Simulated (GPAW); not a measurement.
# Cost against accuracy in the optics of Ba2HN

Settings are changed, step by step, from a base run on Ba2HN.

Method: DFT, LDA, plane-wave PAW (GPAW data sets), scalar-relativistic, RPA, optical limit, in GPAW 26.7.0.

**1. Set-up**

It takes space group R-3m (No. 166, trigonal). The conventional cell has a = 4.026 Å, b = 4.026 Å, c = 20.493 Å, α = 90.00°, β = 90.00°, γ = 120.00°. Nearest to Ba lie 3 N at 2.77 Å and 3 H at 3.01 Å. N has 6 Ba at 2.77 Å nearest. Nearest to H lie 6 Ba at 3.01 Å. Farther neighbours and most contacts between anions are not listed.

**2. Ground state**

First the ground state: is it a metal or has it a gap?

This step: DFT, LDA, plane-wave PAW (GPAW data sets), scalar-relativistic, ground state (GPAW 26.7.0).

gs.py reads:

```python
from ase import Atoms
from ase.dft.bandgap import bandgap
from gpaw import GPAW, PW, FermiDirac

atoms = Atoms(['Ba', 'Ba', 'N', 'H'],
              cell=[[2.013000000018, 1.162206091889, 6.831000000000],
                    [-2.013000000018, 1.162206091889, 6.831000000000],
                    [0.000000000000, -2.324412183779, 6.831000000000]],
              scaled_positions=[[0.759960000000, 0.759960000000, 0.759960000000],
                                [0.240040000000, 0.240040000000, 0.240040000000],
                                [0.500000000000, 0.500000000000, 0.500000000000],
                                [0.000000000000, 0.000000000000, 0.000000000000]],
              pbc=[True, True, True])
atoms.calc = GPAW(mode=PW(500), xc='LDA', kpts={'size': (7, 7, 7), 'gamma': True},
                  occupations=FermiDirac(0.05), maxiter=150, txt='gs.txt')
print('energy (eV)', atoms.get_potential_energy())
print('Fermi level (eV)', atoms.calc.get_fermi_level())
print('valence electrons', atoms.calc.get_number_of_electrons())
print('gap (eV)', bandgap(atoms.calc, output=None)[0])
print('direct gap (eV)', bandgap(atoms.calc, direct=True, output=None)[0])
atoms.calc.write('gs.gpw')
```

Started as:

```console
> OMP_NUM_THREADS=1 python gs.py
```

Numbers of over 12 decimals in the logs are rounded to 6 here.

Log:

```text
__  _  _
 | _ |_)|_||  |
 |__||  | ||/\| - 26.7.0

Versions:
  Python: 3.12.14
  ASE:    3.29.0
  Numpy:  2.5.5
  Scipy:  1.18.1
  Libxc:  7.0.0

Input parameters:
  mode=PW(ecut=500.0),
  kpts=MonkhorstPack(size=(7, 7, 7), gamma=True),
  maxiter=150,
  occupations=Occupations(name='fermi-dirac', width=0.05, fixmagmom=False),
  xc=XC(name='LDA')

Diagonalizing LCAO Hamiltonian
Converting LCAO to pw mode

       Ba

[...]
|         13 |         9.523 |     0.000 |
|         14 |         9.567 |     0.000 |

Gap: 1.074 eV
Transition (v -> c):
  (s=0, k=27, n=12, [0.43, 0.14, -0.29]) -> (s=0, k=40, n=13, [0.43, 0.43, 0.00])
Direct/indirect transitions are different
Direct gap: 1.250 eV
Transition at: (s=0, k=39, n=12, [0.43, 0.43, -0.14])

--- standard output ---
energy (eV) -18.735391
Fermi level (eV) 6.845293
valence electrons 26.0
gap (eV) 1.074267
direct gap (eV) 1.250041
[key lines of the parts left out:]
Converged in 12 steps
Free energy:     -18.735393
dipole moment: (0.000000, 0.000000, -10.096815)  # |e|*Ang
```

It took 91 s on 1 thread of Arm Neoverse V1, shared host; peak memory 0.22 GiB.

Numbers from this step:

- energy: -18.74 eV
- Fermi energy: 6.845 eV
- gap on the k-mesh: 1.074 eV
- direct gap on the mesh: 1.250 eV
- electrons: 26

There is a gap, 1.07 eV on this mesh (points off the mesh can give less), so no carriers' term is needed.

**3. Bands for the response**

The response needs many more empty bands than the density does.

This step: DFT, LDA, plane-wave PAW (GPAW data sets), scalar-relativistic, bands at fixed density (GPAW 26.7.0).

nscf.py reads:

```python
from ase.dft.bandgap import bandgap
from gpaw import GPAW, FermiDirac

calc = GPAW('gs.gpw').fixed_density(kpts={'size': (10, 10, 10), 'gamma': True}, nbands=65, convergence={'bands': 59},
                                    occupations=FermiDirac(0.001), txt='nscf.txt')
print('gap (eV)', bandgap(calc, output=None)[0])
print('direct gap (eV)', bandgap(calc, direct=True, output=None)[0])
print('top band over the Fermi level (eV)', min(calc.get_eigenvalues(kpt=k)[58] for k in range(len(calc.get_ibz_k_points()))) - calc.get_fermi_level())
calc.write('full.gpw', mode='all')
```

Started as:

```console
> OMP_NUM_THREADS=1 python nscf.py
```

Log:

```text
Diagonalizing LCAO Hamiltonian
Converting LCAO to pw mode
convergence criteria:
- Maximum integral of absolute [eigenst]ate change: 4e-08 eV^2 / valence electron
maximum number of iterations: 150

SCF iterations
|iter     |      energy | eigst |  dens |
|iter:   1||             | +3.76 |       |
|iter:   2||             | +2.51 |       |
|iter:   3||             | +1.41 |       |
[...]
|iter:  14||             | -6.93 |       |
|iter:  15||             | -7.29 |       |
|iter:  16||             | -7.57c|       |
SCF steps: 16
  __  _  _
 | _ |_)|_||  |
 |__||  | ||/\| - 26.7.0

Versions:
  Python: 3.12.14
  ASE:    3.29.0
  Numpy:  2.5.5
  Scipy:  1.18.1
  Libxc:  7.0.0

Input parameters:
  mode=PW(ecut=500.0),
  convergence={'bands': 59},
  gpts=array([40, 40, 40]),
  kpts=MonkhorstPack(size=(10, 10, 10), gamma=True),
  maxiter=150,
  nbands=65,
  occupations=Occupations(name='fermi-dirac', width=0.001, fixmagmom=False),
  parallel={},
  xc=XC(name='LDA')

--- standard output ---
gap (eV) 0.955762
direct gap (eV) 1.272499
top band over the Fermi level (eV) 26.620589
```

It took 19 min on 1 thread; peak memory 0.61 GiB.

Read-outs, printed or worked out from the files:

```
gap on the k-mesh      : 0.9558 eV
direct gap on the mesh : 1.272 eV
```

**4. Dielectric function, RPA**

Transitions between filled and empty bands, summed over the zone, give the optical response, so mesh, band count and broadening shape it.

The induced potential is part of this response.

This step: DFT, LDA, plane-wave PAW (GPAW data sets), scalar-relativistic, RPA, optical limit (GPAW 26.7.0).

df.py reads:

```python
from gpaw.response.df import DielectricFunction

df = DielectricFunction('full.gpw', frequencies={'type': 'nonlinear', 'domega0': 0.03, 'omega2': 8},
                        ecut=30,
                        eta=0.1,
                        nbands=59,
                        txt='df.txt')
for direction in ['x', 'z']:
    df.get_dielectric_function(xc='RPA', direction=direction, filename=f'df_{direction}.csv')
```

Started as:

```console
> OMP_NUM_THREADS=1 python df.py
```

Log:

```text
Using integrator: PointIntegrator
NonLinearFrequencyDescriptor(from 0.000 to 58.017 eV, 484 points)
Nonperiodic BCs:  [False False False]
Using integrator: PointIntegrator
NonLinearFrequencyDescriptor(from 0.000 to 58.017 eV, 484 points)
Nonperiodic BCs:  [False False False]

Calculating chi0 body with:
    Ground state adapter containing:
    Number of spins: 1
    Number of kpoints: 1000
    Number of irreducible kpoints: 116
    Number of completely occupied states: 13
    Number of partially occupied states: 13

    Linear response parametrization:
    q_c: [0.0, 0.0, 0.0]
[...]
Calculating chi0 optical extensions with:
    Ground state adapter containing:
    Number of spins: 1
    Number of kpoints: 1000
    Number of irreducible kpoints: 116
    Number of completely occupied states: 13
    Number of partially occupied states: 13

    Linear response parametrization:
    Number of frequency points: 484
    Planewave cutoff: 30.0
    Number of bands: 59
    Number of planewaves: 37
    Broadening (eta): 0.1
Integrating chi0 head and wings.

Symmetries of q_c:
    Direct symmetries (Uq -> q): 12
    Indirect symmetries (TUq -> q): 0
In total 12 allowed symmetries.

116 groups of equivalent kpoints. 88.4% reduction.

Integral kind: spectral function wings
```

It took 3.3 min on 1 thread; peak memory 0.4 GiB.

Numbers from this step:

- electronic dielectric constant ε∞, mean over x, y and z (by symmetry where fewer were run): 6.925

The Im ε has structure finer than the step of the table below, so its rows give means over 1 eV, whole bins alone (the curve runs from 0 to 26.6 eV). Peaks (eV: height): E ∥ x 3.0: 7.11, 3.5: 6.02, 4.8: 6.03, 13.7: 1.54; E ∥ z 2.3: 7.57, 6.2: 5.08, 6.9: 4.82, 21.6: 1.49.

Sum at mesh points, not converged in k; values under the direct gap are tails of Lorentzian lines. Table of Im ε by photon energy; means over each step:

| photon energy (eV) | E ∥ x | E ∥ z |
| --- | --- | --- |
| 1 | 0.472 | 0.348 |
| 2 | 4.27 | 4.00 |
| 3 | 6.16 | 6.08 |
| 4 | 5.03 | 2.93 |
| 5 | 5.16 | 2.98 |
| 6 | 3.99 | 4.17 |
| 7 | 2.97 | 4.21 |
| 8 | 2.70 | 3.29 |
| 9 | 1.68 | 1.46 |
| 10 | 1.07 | 0.956 |
| 11 | 0.802 | 0.554 |
| 12 | 0.704 | 0.584 |
| 13 | 0.868 | 0.739 |
| 14 | 1.40 | 1.16 |
| 15 | 1.22 | 1.15 |
| 16 | 1.25 | 1.10 |
| 17 | 1.13 | 1.04 |
| 18 | 1.04 | 1.10 |
| 19 | 1.04 | 0.970 |
| 20 | 1.05 | 1.09 |
| 21 | 1.14 | 1.41 |
| 22 | 1.36 | 1.30 |
| 23 | 0.908 | 0.970 |
| 24 | 0.643 | 0.626 |
| 25 | 0.529 | 0.585 |
| 26 | 0.468 | 0.539 |

**5. Fewer bands**

Transitions reach only as high as the empty bands summed, and the bands left out also lower the static response.

Changes to df.py since step 4:

```diff
@@ -5,5 +5,5 @@
                         eta=0.1,
-                        nbands=59,
+                        nbands=28,
                         txt='df.txt')
-for direction in ['x', 'z']:
+for direction in ['x']:
     df.get_dielectric_function(xc='RPA', direction=direction, filename=f'df_{direction}.csv')
```

Started as:

```console
> OMP_NUM_THREADS=1 python df.py
```

Log:

```text
Using integrator: PointIntegrator
NonLinearFrequencyDescriptor(from 0.000 to 39.955 eV, 435 points)
Nonperiodic BCs:  [False False False]
Using integrator: PointIntegrator
NonLinearFrequencyDescriptor(from 0.000 to 39.955 eV, 435 points)
Nonperiodic BCs:  [False False False]

Calculating chi0 body with:
    Ground state adapter containing:
    Number of spins: 1
    Number of kpoints: 1000
    Number of irreducible kpoints: 116
    Number of completely occupied states: 13
    Number of partially occupied states: 13

    Linear response parametrization:
    q_c: [0.0, 0.0, 0.0]
[...]
Calculating chi0 optical extensions with:
    Ground state adapter containing:
    Number of spins: 1
    Number of kpoints: 1000
    Number of irreducible kpoints: 116
    Number of completely occupied states: 13
    Number of partially occupied states: 13

    Linear response parametrization:
    Number of frequency points: 435
    Planewave cutoff: 30.0
    Number of bands: 28
    Number of planewaves: 37
    Broadening (eta): 0.1
Integrating chi0 head and wings.

Symmetries of q_c:
    Direct symmetries (Uq -> q): 12
    Indirect symmetries (TUq -> q): 0
In total 12 allowed symmetries.

116 groups of equivalent kpoints. 88.4% reduction.

Integral kind: spectral function wings
```

Run time: 82 s. Hardware: 1 thread; peak memory 0.38 GiB.

This step gave:

```
electronic dielectric constant ε∞ along x : 7.084
```

The runs together. Table of Im ε by photon energy; read off at these points:

| photon energy (eV) | base run | fewer bands |
| --- | --- | --- |
| 0.00 | 0 | 0 |
| 0.50 | 0.0756 | 0.0750 |
| 1.00 | 0.249 | 0.246 |
| 1.50 | 1.88 | 1.85 |
| 2.00 | 4.01 | 3.96 |
| 2.50 | 6.25 | 6.24 |
| 3.00 | 7.07 | 7.11 |
| 3.50 | 6.02 | 6.04 |
| 3.85 | 6.02 | 6.05 |
| 4.00 | 5.01 | 5.04 |
| 4.50 | 5.15 | 5.16 |
| 4.79 | 6.03 | 6.06 |
| 5.00 | 5.18 | 5.26 |
| 5.50 | 4.45 | 4.53 |
| 6.00 | 3.91 | 3.99 |
| 6.50 | 3.08 | 3.18 |
| 7.00 | 2.93 | 3.02 |
| 7.50 | 2.99 | 3.12 |
| 8.00 | 2.63 | 2.77 |
| 8.50 | 2.04 | 2.12 |
| 9.00 | 1.73 | 1.80 |
| 9.50 | 1.20 | 1.28 |
| 10.00 | 1.08 | 1.18 |
| 10.50 | 1.08 | 1.17 |
| 11.00 | 0.771 | - |
| 11.50 | 0.697 | - |
| 12.00 | 0.766 | - |
| 12.50 | 0.639 | - |
| 13.00 | 0.728 | - |
| 13.50 | 1.39 | - |
| 13.69 | 1.54 | - |
| 14.00 | 1.43 | - |
| 14.50 | 1.13 | - |
| 15.00 | 1.23 | - |
| 15.50 | 1.37 | - |
| 16.00 | 1.22 | - |
| 16.50 | 1.23 | - |
| 17.00 | 1.10 | - |
| 17.50 | 1.07 | - |
| 18.00 | 1.05 | - |
| 18.50 | 1.04 | - |
| 19.00 | 1.02 | - |
| 19.50 | 1.04 | - |
| 20.00 | 1.04 | - |
| 20.50 | 1.06 | - |
| 21.00 | 1.09 | - |
| 21.50 | 1.37 | - |
| 22.00 | 1.45 | - |
| 22.50 | 1.14 | - |
| 23.00 | 0.862 | - |
| 23.50 | 0.723 | - |
| 24.00 | 0.632 | - |
| 24.50 | 0.594 | - |
| 25.00 | 0.537 | - |
| 25.50 | 0.462 | - |
| 26.00 | 0.453 | - |
| 26.50 | 0.514 | - |

ε∞ along x goes from 7.16 to 7.08, at about the same cost with the bands' step included (this step alone took 82 s, against 3.3 min). The two runs hold different numbers of directions, so their times don't compare closely.

**6. Broadening, 0.02 eV**

The broadening is typed; it stands in for lifetimes and for the finite mesh, and it sets peak heights.

Changes to df.py since step 5:

```diff
@@ -4,4 +4,4 @@
                         ecut=30,
-                        eta=0.1,
-                        nbands=28,
+                        eta=0.02,
+                        nbands=59,
                         txt='df.txt')
```

Started as:

```console
> OMP_NUM_THREADS=1 python df.py
```

Log:

```text
Using integrator: PointIntegrator
NonLinearFrequencyDescriptor(from 0.000 to 58.017 eV, 484 points)
Nonperiodic BCs:  [False False False]
Using integrator: PointIntegrator
NonLinearFrequencyDescriptor(from 0.000 to 58.017 eV, 484 points)
Nonperiodic BCs:  [False False False]

Calculating chi0 body with:
    Ground state adapter containing:
    Number of spins: 1
    Number of kpoints: 1000
    Number of irreducible kpoints: 116
    Number of completely occupied states: 13
    Number of partially occupied states: 13

    Linear response parametrization:
    q_c: [0.0, 0.0, 0.0]
[...]
Calculating chi0 optical extensions with:
    Ground state adapter containing:
    Number of spins: 1
    Number of kpoints: 1000
    Number of irreducible kpoints: 116
    Number of completely occupied states: 13
    Number of partially occupied states: 13

    Linear response parametrization:
    Number of frequency points: 484
    Planewave cutoff: 30.0
    Number of bands: 59
    Number of planewaves: 37
    Broadening (eta): 0.02
Integrating chi0 head and wings.

Symmetries of q_c:
    Direct symmetries (Uq -> q): 12
    Indirect symmetries (TUq -> q): 0
In total 12 allowed symmetries.

116 groups of equivalent kpoints. 88.4% reduction.

Integral kind: spectral function wings
```

It took 3.3 min on 1 thread; peak memory 0.4 GiB.

Read-outs, printed or worked out from the files:

* electronic dielectric constant ε∞ along x: 7.170

The Im ε has structure finer than the step of the table below, so its rows give means over 1 eV, whole bins alone (the curve runs from 0 to 26.6 eV). Peaks (eV: height): base run 3.0: 7.11, 3.5: 6.02, 4.8: 6.03, 13.7: 1.54; broadening, 0.02 eV 2.3: 7.63, 2.5: 7.64, 2.7: 7.61, 3.0: 9.51, 3.5: 7.48, 3.8: 7.93, 4.8: 7.18.

The runs together. Im ε against photon energy; means over each step:

| photon energy (eV) | base run | broadening, 0.02 eV |
| --- | --- | --- |
| 1 | 0.472 | 0.276 |
| 2 | 4.27 | 4.47 |
| 3 | 6.16 | 6.46 |
| 4 | 5.03 | 5.00 |
| 5 | 5.16 | 5.39 |
| 6 | 3.99 | 4.08 |
| 7 | 2.97 | 2.92 |
| 8 | 2.70 | 2.77 |
| 9 | 1.68 | 1.67 |
| 10 | 1.07 | 1.02 |
| 11 | 0.802 | 0.773 |
| 12 | 0.704 | 0.676 |
| 13 | 0.868 | 0.831 |
| 14 | 1.40 | 1.46 |
| 15 | 1.22 | 1.21 |
| 16 | 1.25 | 1.26 |
| 17 | 1.13 | 1.13 |
| 18 | 1.04 | 1.04 |
| 19 | 1.04 | 1.04 |
| 20 | 1.05 | 1.06 |
| 21 | 1.14 | 1.14 |
| 22 | 1.36 | 1.41 |
| 23 | 0.908 | 0.908 |
| 24 | 0.643 | 0.633 |
| 25 | 0.529 | 0.520 |
| 26 | 0.468 | 0.460 |

ε∞ along x hardly moves (7.164 to 7.170), at about the same cost with the bands' step included (this step alone took 3.3 min, against 3.3 min). The two runs hold different numbers of directions, so their times don't compare closely.

**7. Another setting tried**

In this try the input is made faulty on purpose, to show what that does.

Changes to df.py since step 6:

```diff
@@ -3,4 +3,4 @@
 df = DielectricFunction('full.gpw', frequencies={'type': 'nonlinear', 'domega0': 0.03, 'omega2': 8},
-                        ecut=30,
-                        eta=0.02,
+                        ecut=1,
+                        eta=0.1,
                         nbands=59,
```

Started as:

```console
> OMP_NUM_THREADS=1 python df.py
```

Log:

```text
Using integrator: PointIntegrator
NonLinearFrequencyDescriptor(from 0.000 to 58.017 eV, 484 points)
Nonperiodic BCs:  [False False False]
Using integrator: PointIntegrator
NonLinearFrequencyDescriptor(from 0.000 to 58.017 eV, 484 points)
Nonperiodic BCs:  [False False False]

Calculating chi0 body with:
    Ground state adapter containing:
    Number of spins: 1
    Number of kpoints: 1000
    Number of irreducible kpoints: 116
    Number of completely occupied states: 13
    Number of partially occupied states: 13

    Linear response parametrization:
    q_c: [0.0, 0.0, 0.0]
    Number of frequency points: 484
    Planewave cutoff: 1.0
    Number of bands: 59
    Number of planewaves: 1
    Broadening (eta): 0.1

Integrating chi0 body.

Symmetries of q_c:
    Direct symmetries (Uq -> q): 12
    Indirect symmetries (TUq -> q): 0
In total 12 allowed symmetries.

116 groups of equivalent kpoints. 88.4% reduction.

Integral kind: spectral function

Calculating chi0 optical extensions with:
    Ground state adapter containing:
    Number of spins: 1
    Number of kpoints: 1000
    Number of irreducible kpoints: 116
    Number of completely occupied states: 13
    Number of partially occupied states: 13

    Linear response parametrization:
    Number of frequency points: 484
    Planewave cutoff: 1.0
    Number of bands: 59
    Number of planewaves: 1
    Broadening (eta): 0.1
Integrating chi0 head and wings.

Symmetries of q_c:
    Direct symmetries (Uq -> q): 12
    Indirect symmetries (TUq -> q): 0
In total 12 allowed symmetries.

116 groups of equivalent kpoints. 88.4% reduction.

Integral kind: spectral function wings
```

Wall time 3.4 min (1 thread); peak memory 0.39 GiB.

The run finished. A setting was moved off its sound value on purpose, so it serves as a test and not as the result.

The fault put into the input: a local-field cutoff so low that hardly any G vector is left.

The base run's input doesn't have this fault.

ε∞ along x goes from 7.16 to 7.88, at about the same cost with the bands' step included (this step alone took 3.4 min, against 3.3 min).

The Im ε has structure finer than the step of the table below, so its rows give means over 1 eV, whole bins alone (the curve runs from 0 to 26.6 eV). Peaks (eV: height): sound run 3.0: 7.11, 3.5: 6.02, 4.8: 6.03, 13.7: 1.54; this run 3.0: 7.63, 3.5: 6.48, 4.7: 6.69, 13.6: 3.10.

The runs together. Table of Im ε by photon energy; means over each step:

| photon energy (eV) | sound run | this run |
| --- | --- | --- |
| 1 | 0.472 | 0.571 |
| 2 | 4.27 | 4.94 |
| 3 | 6.16 | 6.66 |
| 4 | 5.03 | 5.51 |
| 5 | 5.16 | 5.61 |
| 6 | 3.99 | 4.23 |
| 7 | 2.97 | 3.11 |
| 8 | 2.70 | 2.75 |
| 9 | 1.68 | 1.69 |
| 10 | 1.07 | 1.07 |
| 11 | 0.802 | 0.812 |
| 12 | 0.704 | 0.953 |
| 13 | 0.868 | 1.64 |
| 14 | 1.40 | 2.47 |
| 15 | 1.22 | 2.19 |
| 16 | 1.25 | 2.02 |
| 17 | 1.13 | 1.84 |
| 18 | 1.04 | 1.87 |
| 19 | 1.04 | 1.96 |
| 20 | 1.05 | 1.49 |
| 21 | 1.14 | 0.931 |
| 22 | 1.36 | 0.510 |
| 23 | 0.908 | 0.370 |
| 24 | 0.643 | 0.338 |
| 25 | 0.529 | 0.295 |
| 26 | 0.468 | 0.289 |

(Part 1 of 2 ends here.)

[Machine, clock and banner lines and Python warnings are left out of the logs.]

[Logs are printed without paths, hosts, clocks, repeated set-up lines and the standing remarks that a program may print on its own settings, such as how far it seeks lower states.]

[Hosts, paths, dates, database ids (printed as entryN), source tags and the programs' standing remarks are cut or masked in the printed files.]
